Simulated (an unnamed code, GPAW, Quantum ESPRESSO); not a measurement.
# Bands by layer and vacuum level of monolayer GeSe, part 3 of 7

How far below the vacuum do the levels of monolayer GeSe lie, and where along the normal do they sit?

unnamed code, Quantum ESPRESSO 7.5 and GPAW 26.7.0; DFT, PBE, plane-wave PAW, default files, scalar-relativistic (the session's first sound run).

So far, gap on the k-mesh (eV): step 2 (the crystal that the slab is cut from) 0.638.

### 4. Layer-resolved bands, DOS and potential (continued)

The intensity has structure finer than the step of the table below, so its rows give means over 2 eV, whole bins alone (the curve runs from -26.4 to 1.45 eV). Peaks (eV: height): Ge K-beta valence -13.0: 24.0, -3.2: 100.0; Ge K-beta valence, E along x -12.9: 25.6, -3.1: 102; Ge K-beta valence, E along y -13.1: 24.7, -3.3: 96.3; Ge K-beta valence, E along z -13.0: 22.0, -3.1: 102; Ge L3-N1 -7.9: 99.9, -0.9: 29.0.

Shapes are the site's partial DOS without matrix elements, which overweights lines from ligand s bands. Intensity against emission energy less the core level's binding energy, zero at the valence-band maximum; means over each step; 7 of 10 lines; values in % of the unpolarised maximum:

```
emission energy less the core level's binding energy (eV)  Ge K-beta valence  Ge K-beta valence, E along x  Ge K-beta valence, E along y  Ge K-beta valence, E along z  Ge L3-N1  Se K-beta valence  Se K-beta valence, E along x
                                                      -24              0.742                         0.743                         0.772                         0.711     0.222              0.705                         0.698
                                                      -22              0.966                         0.968                          1.01                         0.921     0.297              0.812                         0.805
                                                      -20               1.38                          1.39                          1.44                          1.31     0.428               1.01                          1.01
                                                      -18               2.26                          2.28                          2.38                          2.13     0.702               1.35                          1.34
                                                      -16               5.05                          5.07                          5.35                          4.74      1.68               1.98                          1.96
                                                      -14               16.7                          17.0                          17.7                          15.3      8.66               3.31                          3.28
                                                      -12               17.1                          18.5                          16.9                          15.8      6.50               4.92                          4.98
                                                      -10               8.27                          8.66                          8.64                          7.52      10.1               9.97                          10.4
                                                       -8               12.1                          12.5                          13.4                          10.3      70.2               24.2                          25.3
                                                       -6               27.1                          29.9                          29.9                          21.5      24.1               32.2                          32.6
                                                       -4               81.3                          85.2                          82.7                          76.2      10.4               73.3                          71.6
                                                       -2               90.1                          81.6                          90.8                          97.8      17.2               93.6                          91.1
                                                        0               43.9                          30.7                          49.2                          51.6      15.1               48.3                          45.4
```

Recipe: projected DOS times atomic cross section and asymmetry factor (unpolarised light, 54.7° from the beam), occupied states only, Fermi edge at 300 K, a Lorentzian width of 0.05 eV growing by 0.03 eV per eV of binding energy, and a resolution of 0.45 eV. Each atom is damped by exp[−depth/(λ cos θ)], θ = 30° from the normal, λ from the universal curve. Curves are cut 10 eV under the photon energy, above any shell that the free atom's threshold puts out of reach, or at the lower edge of the window: 11.2 eV at 21.2 eV, 26.4 eV at 60 eV, 26.4 eV at 1486.7 eV, 26.4 eV at 2150 eV and 26.4 eV at 8047.8 eV. Matrix elements of the solid and inelastic losses aren't modelled, nor non-dipole terms, which matter above 3 keV.

Share of each shell in the spectrum's area (%), by photon energy:

```
shell  21.2 eV  60 eV  1486.7 eV  2150 eV  8047.8 eV
Ge 4s      0.0    2.8        5.3      8.2       24.0
Ge 4p     12.4    0.9        2.7      3.5        4.1
Ge 3d      0.0   89.2       72.9     61.6       17.4
Se 4s      0.0    3.3        7.5     11.6       35.4
Se 4p     87.5    3.8       11.5     15.1       19.2
```

Regions along c: top from 10.2 to 14.2 Å, middle from 8.3 to 9.5 Å. The top region's edge passes close to a layer, so the weights are only a guide.

States with weight above 0.08 nearest the zero at X of the zone, within the window kept, -7.4 to 4.9 eV (levels that the program groups as degenerate share a row):

```csv
E (eV),"weight, total","weight, top","weight, middle"
-2.87,2.00,0.50,0.54
-2.26,2.00,0.48,0.35
-0.97,2.00,0.52,0.36
1.36,2.00,0.54,0.23
1.90,2.00,0.51,0.26
3.08,2.00,0.61,0.27
```

States with weight above 0.08 nearest the zero at Γ of the zone, within the window kept, -7.4 to 4.9 eV (levels that the program groups as degenerate share a row):

```csv
E (eV),"weight, total","weight, top","weight, middle"
-4.02,1.00,0.31,0.20
-3.62,1.00,0.21,0.21
-2.87,1.00,0.21,0.18
-1.96,1.00,0.29,0.06
-1.54,1.00,0.27,0.06
-0.60,1.00,0.32,0.18
1.52,1.00,0.33,0.18
2.92,1.00,0.20,0.23
3.62,1.00,0.24,0.14
4.09,1.00,0.29,0.02
```

States with weight above 0.08 nearest the zero at Y of the zone, within the window kept, -7.4 to 4.9 eV (levels that the program groups as degenerate share a row):

```csv
E (eV),"weight, total","weight, top","weight, middle"
-2.73,2.00,0.60,0.54
-1.75,2.00,0.46,0.28
-0.18,2.00,0.44,0.41
1.86,2.00,0.56,0.17
2.76,2.00,0.49,0.26
2.88,2.00,0.62,0.27
```

States with weight above 0.08 nearest the zero at S of the zone, within the window kept, -7.4 to 4.9 eV (levels that the program groups as degenerate share a row):

| E (eV) | weight, total | weight, top | weight, middle |
| --- | --- | --- | --- |
| -4.82 | 2.00 | 0.43 | 0.41 |
| -3.73 | 2.00 | 0.54 | 0.23 |
| -1.70 | 2.00 | 0.66 | 0.39 |
| 3.18 | 2.00 | 0.58 | 0.41 |

The largest force component on a free atom is 0.051 eV/Å, a little over the usual target of 0.03 eV/Å.

Measured cost: 4.8 s on 4 threads of AMD EPYC 9R45 (Zen 5), shared host (unnamed code, SCF, states at listed k-points, fields at the nuclei and DOS, PBE, GeSe, 4 atoms, k-mesh 8×6×1, cutoff 420 eV).

(Part 3 of 7 ends here.)

[Logs are printed without paths, hosts, clocks, repeated set-up lines and the standing remarks that a program may print on its own settings, such as how far it seeks lower states.]

[Hosts, paths, dates, database ids (printed as entryN), source tags and the programs' standing remarks are cut or masked in the printed files.]

[Maps of the electrostatic potential energy from the unnamed code leave out the sawtooth potential of an applied field or a dipole correction, so their vacuum need not be flat; work functions include it.]
